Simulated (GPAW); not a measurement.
Two runs on NaNbSe2 (P6_3/mmc).

```
Na Nb Se
1.0
     3.47600    0.00000    0.00000
    -1.73800    3.01030    0.00000
     0.00000    0.00000   15.36600
Na Nb Se
2 2 4
Cartesian
  0.0000 0.0000 0.0000
  0.0000 0.0000 7.6830
  0.0000 0.0000 3.8415
  0.0000 0.0000 11.5245
  0.0000 2.0069 2.1666
  1.7380 1.0034 9.8496
  0.0000 2.0069 5.5164
  1.7380 1.0034 13.1994
```

The cell and positions come from the Crystallography Open Database and are kept as given unless a step says otherwise.

The first (GPAW, G0W0 on LDA, PAW, 3×3×1 mesh, 169 bands, screening to 60 eV, Godby-Needs plasmon pole) moved the gap on the mesh from 0.97 eV to 1.19 eV.

**Question.** What gap does the second give (GPAW, G0W0 on LDA, extrapolated in the cutoff, PAW, 3×3×1 mesh, screening to 100 eV, Godby-Needs plasmon pole)?

1.29 eV, that is +0.10 eV from the first. 

These stock PAW sets were not made for GW; the filled d or f shell of Se lies in the frozen core, which bears on start and correction.

The program warns of a poor linear fit in the extrapolation of some level, so the extrapolated values are rough.

Measured cost of this study's runs, whether or not they are used above (GPAW, LDA, NaNbSe2, 8 atoms, cutoff 450 eV), on shared hosts:

| run | k-mesh | bands | screening cutoff | frequencies | hardware | wall time |
| --- | --- | --- | --- | --- | --- | --- |
| SCF | 6×6×2 | – | – | – | 4 MPI ranks of Arm Neoverse V2 | 19 s |
| states at fixed density | 3×3×1 | 375 | – | – | 3 MPI ranks of Arm Neoverse V2 | 42 s |
| G0W0 | 3×3×1 | 169 | 60 eV | plasmon pole | 4 MPI ranks of Arm Neoverse V2 | 20 s |
| G0W0 | 3×3×1 | – | 100 eV | plasmon pole | 4 MPI ranks of Arm Neoverse V2 | 2.2 min |

Each time is that of one step. Some steps read the files of earlier runs, which need not all be listed here.

[Paths, hosts, dates, memory and timing lines, banners, echoed tables and standing remarks are left out of the program output.]

[Logs are printed without paths, hosts, clocks, repeated set-up lines and the standing remarks that a program may print on its own settings, such as how far it seeks lower states.]

[Runs of the session that timed out or met a known fault of the program may be left out.]

[Hosts, paths, dates, database ids (printed as entryN), source tags and the programs' standing remarks are cut or masked in the printed files.]
